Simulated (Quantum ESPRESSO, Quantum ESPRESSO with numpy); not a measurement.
# Band extrema and thermoelectric coefficients of Rb2Te, part 5 of 5

How do electrons and holes move in Rb2Te? Find the band edges, their curvature and the transport coefficients against doping.

Quantum ESPRESSO 7.5; DFT LDA, scalar-relativistic, plane waves, GBRV ultrasoft pseudopotentials.

So far, gap on the ground-state mesh (eV): step 2 (a first look on a coarse mesh) 1.65; step 3 (relaxing the structure) 1.81. The relaxed cell has a = 8.261 Å (conventional setting).

## 7. Effective masses

Central differences along 13 directions give the curvature at each extremum. Two step lengths are used, which the caption names.

bands.in reads:

```
 &control
  verbosity = 'high'
    calculation='bands',
    prefix='x',
    outdir='./tmp',
    pseudo_dir='./pseudo',
 /
 &system
  nbnd = 21
    ibrav=0,
    nat=3,
    ntyp=2,
    ecutwfc=40.0,
    ecutrho=240.0,
    occupations='fixed',
 /
 &electrons
  diago_full_acc = .true.
  diago_thr_init = 1.0d-9
    conv_thr=1.0d-12,
    mixing_beta=0.7,
    electron_maxstep=100,
 /
ATOMIC_SPECIES
 Rb     85.4678  Rb.upf
 Te    127.6000  Te.upf
CELL_PARAMETERS angstrom
     0.000000000    4.130512670    4.130512670
     4.130512670    0.000000000    4.130512670
     4.130512670    4.130512670    0.000000000
ATOMIC_POSITIONS crystal
 Rb     0.250000000   0.250000000   0.250000000
 Rb     0.750000000   0.750000000   0.750000000
 Te     0.000000000   0.000000000   0.000000000
K_POINTS crystal
 159
   0.000000000  0.000000000  0.000000000 1
   0.000000000  0.005259132  0.005259132 1
   0.005259132  0.000000000  0.005259132 1
   0.005259132  0.005259132  0.000000000 1
   0.003718768  0.003718768  0.007437536 1
  -0.003718768  0.003718768  0.000000000 1
   0.003718768  0.007437536  0.003718768 1
  -0.003718768  0.000000000  0.003718768 1
      [... 151 more points cut here ...]
```

Started as:

```
$ OMP_NUM_THREADS=1 mpirun -n 4 pw.x -nk 4 -in bands.in > bands.out
```

Log:

```text
[banner, memory and clock lines left out]
Program PWSCF v.7.5

     Atomic positions and unit cell read from directory:
     ./tmp/x.save/

     Message from routine setup:
     using ibrav=0 with symmetry is DISCOURAGED, use correct ibrav instead

     G-vector sticks info

     bravais-lattice index     =            0
     lattice parameter (alat)  =      11.0387  a.u.
     unit-cell volume          =     951.1269 (a.u.)^3
     number of atoms/cell      =            3
     number of atomic types    =            2
     number of electrons       =        24.00
     number of Kohn-Sham states=           21
     kinetic-energy cutoff     =      40.0000  Ry
     charge density cutoff     =     240.0000  Ry
     Exchange-correlation= SLA  PZ   NOGX NOGC
                           (   1   1   0   0   0   0   0)

     celldm(1)=  11.038697  celldm(2)=   0.000000  celldm(3)=   0.000000
     celldm(4)=   0.000000  celldm(5)=   0.000000  celldm(6)=   0.000000

     crystal axes: (cart. coord. in units of alat)
               a(1) = (   0.000000   0.707107   0.707107 )
               a(2) = (   0.707107   0.000000   0.707107 )
               a(3) = (   0.707107   0.707107   0.000000 )

     reciprocal axes: (cart. coord. in units 2 pi/alat)
               b(1) = ( -0.707107  0.707107  0.707107 )
               b(2) = (  0.707107 -0.707107  0.707107 )
               b(3) = (  0.707107  0.707107 -0.707107 )

     PseudoPot. # 1 for Rb read from file:
     ./pseudo/Rb.upf
     Pseudo is Ultrasoft + core correction, Zval =  9.0
     Using radial grid of  881 points,  6 beta functions with:
                l(1) =   0
                l(2) =   0
                l(3) =   1
                l(4) =   1
                l(5) =   2
                l(6) =   2
     Q(r) pseudized with  8 coefficients,  rinner =    1.900   1.900   1.900
                                                       1.900   1.900

     PseudoPot. # 2 for Te read from file:
     ./pseudo/Te.upf
     Pseudo is Ultrasoft + core correction, Zval =  6.0
     Using radial grid of  891 points,  5 beta functions with:
                l(1) =   0
                l(2) =   0
                l(3) =   1
                l(4) =   1
                l(5) =   2
     Q(r) pseudized with  6 coefficients,  rinner =    1.800   1.800   1.800
                                                       1.800   1.800

     atomic species   valence    mass     pseudopotential
     Rb                9.00    85.46780     Rb( 1.00)
     Te                6.00   127.60000     Te( 1.00)

     48 Sym. Ops., with inversion, found

   Cartesian axes

     site n.     atom                  positions (alat units)
         1        Rb     tau(   1) = (   0.3535534   0.3535534   0.3535534  )
         2        Rb     tau(   2) = (   1.0606602   1.0606602   1.0606602  )
         3        Te     tau(   3) = (   0.0000000   0.0000000   0.0000000  )

   Crystallographic axes

     site n.     atom                  positions (cryst. coord.)
         1        Rb     tau(   1) = (  0.2500000  0.2500000  0.2500000  )
         2        Rb     tau(   2) = (  0.7500000  0.7500000  0.7500000  )
         3        Te     tau(   3) = (  0.0000000  0.0000000  0.0000000  )

     number of k points=   159
                       cart. coord. in units 2pi/alat
        k(    1) = (   0.0000000   0.0000000   0.0000000), wk =   0.0125786
        k(    2) = (   0.0074375  -0.0000000   0.0000000), wk =   0.0125786
        k(    3) = (  -0.0000000   0.0074375   0.0000000), wk =   0.0125786
        k(    4) = (  -0.0000000  -0.0000000   0.0074375), wk =   0.0125786
        k(    5) = (   0.0052591   0.0052591   0.0000000), wk =   0.0125786
        k(    6) = (   0.0052591  -0.0052591   0.0000000), wk =   0.0125786
        [...]

                       cryst. coord.
        k(    1) = (   0.0000000   0.0000000   0.0000000), wk =   0.0125786
        k(    2) = (   0.0000000   0.0052591   0.0052591), wk =   0.0125786
        k(    3) = (   0.0052591   0.0000000   0.0052591), wk =   0.0125786
        k(    4) = (   0.0052591   0.0052591  -0.0000000), wk =   0.0125786
        k(    5) = (   0.0037188   0.0037188   0.0074375), wk =   0.0125786
        k(    6) = (  -0.0037188   0.0037188  -0.0000000), wk =   0.0125786
        [...]

     Dense  grid:    59679 G-vectors     FFT dimensions: (  60,  60,  60)

     Smooth grid:    32647 G-vectors     FFT dimensions: (  45,  45,  45)

     Dynamical RAM for                 wfc:       1.30 MB

     Dynamical RAM for     wfc (w. buffer):       1.30 MB

     Dynamical RAM for           str. fact:       1.82 MB

     Dynamical RAM for           local pot:       0.00 MB

     Dynamical RAM for          nlocal pot:       3.04 MB

     Dynamical RAM for                qrad:       2.49 MB

     Dynamical RAM for          rho,v,vnew:       7.68 MB

     Dynamical RAM for           G-vectors:       3.66 MB

     Dynamical RAM for          h,s,v(r/c):       0.08 MB

     Dynamical RAM for          <psi|beta>:       0.02 MB

     Dynamical RAM for                 psi:       2.60 MB

     Dynamical RAM for                hpsi:       2.60 MB

     Dynamical RAM for                spsi:       2.60 MB

     Dynamical RAM for      wfcinit/wfcrot:       2.61 MB

     Dynamical RAM for           addusdens:      43.48 MB

     The potential is recalculated from file :
     ./tmp/x.save/charge-density

     negative rho (up, down):  1.261E-01 0.000E+00
     Starting wfcs are   24 randomized atomic wfcs

     Band Structure Calculation
     Davidson diagonalization with overlap

     Computing kpt #:     1  of    40 on this pool

     Computing kpt #:     2  of    40 on this pool

     Computing kpt #:     3  of    40 on this pool

     Computing kpt #:     4  of    40 on this pool

     Computing kpt #:     5  of    40 on this pool

     Computing kpt #:     6  of    40 on this pool

     Computing kpt #:     7  of    40 on this pool

     Computing kpt #:     8  of    40 on this pool

     Computing kpt #:     9  of    40 on this pool

     Computing kpt #:    10  of    40 on this pool

     Computing kpt #:    11  of    40 on this pool

     Computing kpt #:    12  of    40 on this pool

     Computing kpt #:    13  of    40 on this pool

     Computing kpt #:    14  of    40 on this pool

     Computing kpt #:    15  of    40 on this pool

     Computing kpt #:    16  of    40 on this pool

[...]
Computing kpt #:    33  of    40 on this pool

     Computing kpt #:    34  of    40 on this pool

     Computing kpt #:    35  of    40 on this pool

     Computing kpt #:    36  of    40 on this pool

     Computing kpt #:    37  of    40 on this pool

     Computing kpt #:    38  of    40 on this pool

     Computing kpt #:    39  of    40 on this pool

     Computing kpt #:    40  of    40 on this pool

     ethr =  1.00E-09,  avg # of iterations = 32.1

     End of band structure calculation

          k = 0.0000 0.0000 0.0000 (  4015 PWs)   bands (ev):

   -23.5937 -23.5345  -7.8343  -7.8343  -7.8343  -7.5850  -7.5850  -7.5850
    -6.1014   2.3213   2.3213   2.3213   4.4497   6.8348   6.8348   9.1492
     9.1492   9.1492   9.5597   9.5597   9.5597

          k = 0.0074-0.0000 0.0000 (  4015 PWs)   bands (ev):

   -23.5937 -23.5346  -7.8344  -7.8344  -7.8343  -7.5852  -7.5850  -7.5850
    -6.1013   2.3209   2.3214   2.3214   4.4506   6.8348   6.8350   9.1485
     9.1488   9.1488   9.5582   9.5600   9.5600

          k =-0.0000 0.0074 0.0000 (  4015 PWs)   bands (ev):

   -23.5937 -23.5346  -7.8344  -7.8344  -7.8343  -7.5852  -7.5850  -7.5850
    -6.1013   2.3209   2.3214   2.3214   4.4506   6.8348   6.8350   9.1485
     9.1488   9.1488   9.5582   9.5600   9.5600

          k =-0.0000-0.0000 0.0074 (  4015 PWs)   bands (ev):

   -23.5937 -23.5346  -7.8344  -7.8344  -7.8343  -7.5852  -7.5850  -7.5850
    -6.1013   2.3209   2.3214   2.3214   4.4506   6.8348   6.8350   9.1485
     9.1488   9.1488   9.5582   9.5600   9.5600

     [... levels at further points cut ...]
          k =-0.6642-0.0429-0.0429 (  4071 PWs)   bands (ev):

   -23.5728 -23.5535  -8.1395  -7.9043  -7.9031  -7.5461  -7.5451  -7.5118
    -5.7280   1.7178   2.6213   2.6368   5.4578   6.5488   7.9001   8.3474
     8.8422   8.9421   9.4005   9.4234   9.5932

     XML data file, pseudopotentials, collected wavefunctions
```

It took 34 s on 4 MPI ranks of Intel Xeon Platinum 8488C (Sapphire Rapids), shared host; peak memory 0.11 GiB.

Numbers from this step:

```yaml
gap: 1.808 eV
least_direct_gap_at_the_extrema: 2.128 eV
```

Principal masses from central differences at 0.008 and 0.03 1/Å; none where several bands meet, where no mass tensor could be fitted or where the gap at the point is too small for a parabola; 0.04 and 0.08 1/Å away from Γ, extrapolated to zero step, since the plane-wave count jumps with k. Band extrema:

```csv
band,point,k1,k2,k3,valleys in the zone,degeneracy,E - E_VBM (eV),direct gap there (eV),m1 (m_e),m2 (m_e),m3 (m_e),DOS mass of one valley (m_e),conductivity mass (m_e),non-parabolicity (1/eV)
conduction,Γ,0,0,0,1,1,1.808,2.128,0.277,0.277,0.277,0.277,0.277,-
conduction,X,0,0.5,0.5,3,1,2.792,2.792,0.621,1.54,1.54,1.14,1.03,-
valence,X,0,0.5,0.5,3,2,0,2.792,-,-,-,-,-,-
```

Cartesian directions of the cell. Directional masses, by row:

```csv
band,point,branch from the edge,offset from the edge (eV),m along 100 (m_e),m along 010 (m_e),m along 001 (m_e),m along 110 (m_e),m along 101 (m_e),m along 011 (m_e),m along 111 (m_e)
conduction,Γ,1,0,0.277,0.277,0.277,0.277,0.277,0.277,0.277
conduction,X,1,0,0.621,1.54,1.54,0.885,0.885,1.54,1.03
valence,X,1,0,2.93,22.8,22.8,5.19,5.19,7.64,4.97
valence,X,2,0,2.93,0.832,0.832,1.3,1.3,0.897,1.17
```

The band alignment (eV, zero at the valence-band maximum):

```csv
,energy (eV)
conduction Γ,1.81
conduction X,2.79
valence X,0.00
valence X,0.00
```

The refined gap is 1.808 eV, within a few meV of the value on the ground-state mesh. Spin–orbit coupling is left out, and with these heavy atoms it can move the edges and change the masses.

## 8. Transport from the interpolated bands

Boltzmann transport with one relaxation time: doping only moves the chemical potential, and τ drops out of the Seebeck and Hall coefficients.

This step: DFT LDA, scalar-relativistic, plane waves, GBRV ultrasoft pseudopotentials (Quantum ESPRESSO with numpy post-processing).

Numbers from this step:

```yaml
hole_density_of_states_mass_at_300_k: 16.9 m_e, all valleys
electron_density_of_states_mass_at_300_k: 0.279 m_e, all valleys; rough where light
gap_used: 1.808 eV
```

Rigid bands, constant relaxation time; rows that the mesh does not resolve are left out; x, y and z agree. Transport, by row, the first 40 of 47 rows:

```csv
T (K),"doping (cm^-3, + holes)",mu - E_VBM (eV),S x (uV/K),sigma/tau x (1/(Ω m s)),kappa_e/tau x (W/(m K s)),S² sigma/tau x (W/(m K² s)),"R_H, B along z (cm³/C)",Lorenz number (1e-8 V²/K²),conductivity mass (m_e),minority/majority carriers,mean S with tau ~ 1/DOS (uV/K)
300,-1.00e21,2.774,-15.2,5.73e19,4.41e14,1.33e10,-0.00629,2.56,0.491,4.40e-47,45.8
300,-3.00e20,2.317,-20.5,2.30e19,1.67e14,9.68e9,-0.0208,2.42,0.367,6.90e-39,-9.8
300,-1.00e20,2.068,-40.5,8.74e18,6.21e13,1.43e10,-0.0625,2.37,0.322,3.20e-34,-21.1
300,-3.00e19,1.925,-85.3,2.81e18,1.85e13,2.04e10,-0.208,2.2,0.301,2.60e-31,-49.1
300,-1.00e19,1.857,-149.4,9.61e17,5.86e12,2.14e10,-0.625,2.03,0.293,1.10e-29,-111.3
300,-3.00e18,1.81,-239.8,2.93e17,1.68e12,1.68e10,-2.08,1.91,0.289,2.30e-28,-194.7
300,-1.00e18,1.777,-330.3,9.80e16,5.50e11,1.07e10,-6.24,1.87,0.288,2.50e-27,-282.4
300,-1.00e17,1.715,-526.7,9.82e15,5.45e10,2.73e9,-62.4,1.85,0.287,2.70e-25,-477.4
300,1.00e17,0.2525,1014,5.31e14,2.06e9,5.47e8,85.5,1.29,5.3,2.70e-25,1006
300,1.00e18,0.193,815.9,5.31e15,2.06e10,3.54e9,8.55,1.29,5.3,2.70e-27,808
300,3.00e18,0.1646,721.2,1.59e16,6.19e10,8.29e9,2.85,1.29,5.3,3.00e-28,713.4
300,1.00e19,0.1334,617.4,5.31e16,2.06e11,2.03e10,0.855,1.29,5.3,2.70e-29,609.6
300,3.00e19,0.1049,522.8,1.59e17,6.19e11,4.35e10,0.285,1.3,5.31,3.00e-30,515
300,1.00e20,0.0733,419,5.30e17,2.07e12,9.30e10,0.0857,1.3,5.32,2.70e-31,411.4
300,3.00e20,0.0436,324.4,1.58e18,6.27e12,1.66e11,0.0287,1.32,5.35,2.80e-32,317
300,1.00e21,0.008,220.8,5.17e18,2.15e13,2.52e11,0.0088,1.39,5.46,2.10e-33,214.4
600,-1.00e21,2.74,-32,5.60e19,9.00e14,5.73e10,-0.00644,2.68,0.504,3.70e-23,41.8
600,-3.00e20,2.312,-40.9,2.28e19,3.23e14,3.83e10,-0.0208,2.36,0.37,5.00e-19,-17.5
600,-1.00e20,2.059,-79,8.62e18,1.14e14,5.37e10,-0.0626,2.21,0.327,2.00e-16,-43.4
600,-3.00e19,1.906,-148.3,2.74e18,3.31e13,6.03e10,-0.208,2.01,0.308,1.30e-14,-100.3
600,-1.00e19,1.819,-229.7,9.33e17,1.07e13,4.92e10,-0.625,1.91,0.302,2.00e-13,-178.4
600,-3.00e18,1.746,-328.2,2.82e17,3.15e12,3.04e10,-2.08,1.86,0.3,2.80e-12,-275.2
600,-1.00e18,1.686,-421.3,9.43e16,1.05e12,1.67e10,-6.25,1.85,0.299,2.70e-11,-367.7
600,-1.00e17,1.566,-619,9.44e15,1.04e11,3.62e9,-62.5,1.84,0.299,2.80e-9,-565.1
600,1.00e17,0.5466,1069,4.49e14,3.07e9,5.13e8,96.6,1.14,6.27,2.80e-9,1074
600,1.00e18,0.4275,870.2,4.49e15,3.07e10,3.40e9,9.66,1.14,6.27,2.80e-11,875.9
600,3.00e18,0.3707,775.6,1.35e16,9.21e10,8.11e9,3.22,1.14,6.27,3.10e-12,781.2
600,1.00e19,0.3084,671.8,4.49e16,3.07e11,2.03e10,0.967,1.14,6.27,2.80e-13,677.5
600,3.00e19,0.2515,577.1,1.35e17,9.21e11,4.49e10,0.322,1.14,6.28,3.10e-14,582.8
600,1.00e20,0.1888,473.4,4.48e17,3.07e12,1.00e11,0.0968,1.14,6.29,2.70e-15,479.2
600,3.00e20,0.1308,378.7,1.34e18,9.25e12,1.92e11,0.0324,1.15,6.31,3.00e-16,384.8
600,1.00e21,0.0643,274.8,4.40e18,3.11e13,3.32e11,0.0098,1.18,6.41,2.50e-17,282.1
900,-3.00e20,2.301,-61.7,2.25e19,4.66e14,8.55e10,-0.0209,2.3,0.376,2.60e-12,-26.5
900,-1.00e20,2.043,-112.5,8.43e18,1.58e14,1.07e11,-0.0627,2.09,0.334,2.20e-10,-67.2
900,-3.00e19,1.874,-193.7,2.66e18,4.62e13,1.00e11,-0.209,1.93,0.317,6.50e-9,-139.9
900,-1.00e19,1.764,-280.7,9.03e17,1.51e13,7.11e10,-0.627,1.86,0.312,8.00e-8,-224.3
900,-3.00e18,1.662,-381.5,2.72e17,4.50e12,3.97e10,-2.09,1.84,0.31,9.90e-7,-324.1
900,-1.00e18,1.575,-475.3,9.10e16,1.50e12,2.06e10,-6.27,1.83,0.31,9.20e-6,-417.7
900,-1.00e17,1.395,-673.2,9.12e15,1.52e11,4.13e9,-62.6,1.85,0.309,9.30e-4,-615.5
900,1.00e17,0.8537,1043,4.04e14,4.53e10,4.39e8,61.4,12.5,6.98,9.30e-4,-
```

Mean of the diagonal. Table of Seebeck coefficient by p-type doping:

```csv
p-type doping (cm^-3),300 K (μV/K),600 K (μV/K),900 K (μV/K)
1.0e17,1014,1069,1043
1.0e18,816,870,894
3.0e18,721,776,800
1.0e19,617,672,696
3.0e19,523,577,602
1.0e20,419,473,498
3.0e20,324,379,403
1.0e21,221,275,299
```

The density of states has structure finer than the step of the table below, so its rows give means over 0.1 eV, whole bins alone (the curve runs from -1.5 to 3.3 eV). Peaks (eV: height): -0.66: 12.0, -0.22: 18.3.

The density of states by energy, zero at the valence-band maximum; means over each step:

energy (eV), density of states (states/eV/cell) and a bar:
```
     -1.1        0.0 
     -1.0        0.0 
     -0.9        1.1 ##
     -0.8        2.6 ######
     -0.7        7.4 ################
     -0.6        6.9 ###############
     -0.5        2.0 ####
     -0.4        2.6 ######
     -0.3        6.3 ##############
     -0.2       13.7 ##############################
     -0.1       12.3 ###########################
      0.0        5.1 ###########
      0.1        0.0 
      0.2        0.0 
      0.3        0.0 
      0.4        0.0 
      0.5        0.0 
      0.6        0.0 
      0.7        0.0 
      0.8        0.0 
      0.9        0.0 
      1.0        0.0 
      1.1        0.0 
      1.2        0.0 
      1.3        0.0 
      1.4        0.0 
      1.5        0.0 
      1.6        0.0 
      1.7        0.0 
      1.8        0.0 
      1.9        0.0 
      2.0        0.1 
      2.1        0.1 
      2.2        0.1 
      2.3        0.1 
      2.4        0.2 
      2.5        0.2 
      2.6        0.2 
      2.7        0.3 #
      2.8        0.6 #
      2.9        1.7 ####
      3.0        2.7 ######
      3.1        2.6 ######
      3.2        2.9 ######
```

Settings: bands on 12×12×12 points, 491 star functions (5 a point), sums on 77×77×77; no shift of the gap.

The thermal density-of-states mass of electrons, 0.28 mₑ, agrees with 0.28 mₑ from the curvature and the valley count.

## 9. What came out

```json
{
 "gap": "1.808 eV, indirect",
 "valence-band maximum": "X",
 "conduction-band minimum": "Γ",
 "electron masses (mₑ)": "0.277, 0.277, 0.277",
 "hole valleys": "3",
 "hole masses along [100], from the top branch down (mₑ)": "2.93, 2.93",
 "hole masses along [111], from the top branch down (mₑ)": "4.97, 1.17",
 "Seebeck coefficient at 300 K, n-type 1e19 cm⁻³ (x, y, z)": "-149, -149, -149 µV/K",
 "Seebeck coefficient at 300 K, p-type 1e19 cm⁻³ (x, y, z)": "617, 617, 617 µV/K"
}
```

In words: Rb2Te has an indirect gap of 1.81 eV at this level, from X to Γ, with conductivity masses of 0.28 mₑ (from the curvature) for electrons and 5.3 mₑ (thermal average) for holes. The conduction valley is nearly isotropic. The valence top is 2-fold degenerate, so holes have several branches whose masses depend on direction. At 1e20 cm⁻³ and 300 K the power factor over τ is larger for holes, by a factor of 6.5; equal relaxation times are assumed, which favours heavy bands. Between 1e17 and 1e18 cm⁻³ the Seebeck coefficient of holes falls by 198 µV/K, the (k/e) ln 10 = 198 µV/K a decade of a non-degenerate gas. At 300 K and 1e18 cm⁻³ the holes give a Lorenz number of 1.29e-8 V²/K², against 1.86e-8 for one parabolic band: bands that are flat along one direction or narrow against kT pull it down (1.49e-8 in two dimensions). Holes this heavy tend to trap themselves as small polarons, for which band transport fails. Semilocal functionals usually give gaps that are too small, and light masses that are too light along with them. Spin–orbit coupling is left out, which can shift and split bands of the heavier elements.

[Launcher and loader lines and one remark on files are left out of these logs.]

[Logs are printed without paths, hosts, clocks, repeated set-up lines and the standing remarks that a program may print on its own settings, such as how far it seeks lower states.]

[Hosts, paths, dates, database ids (printed as entryN), source tags and the programs' standing remarks are cut or masked in the printed files.]
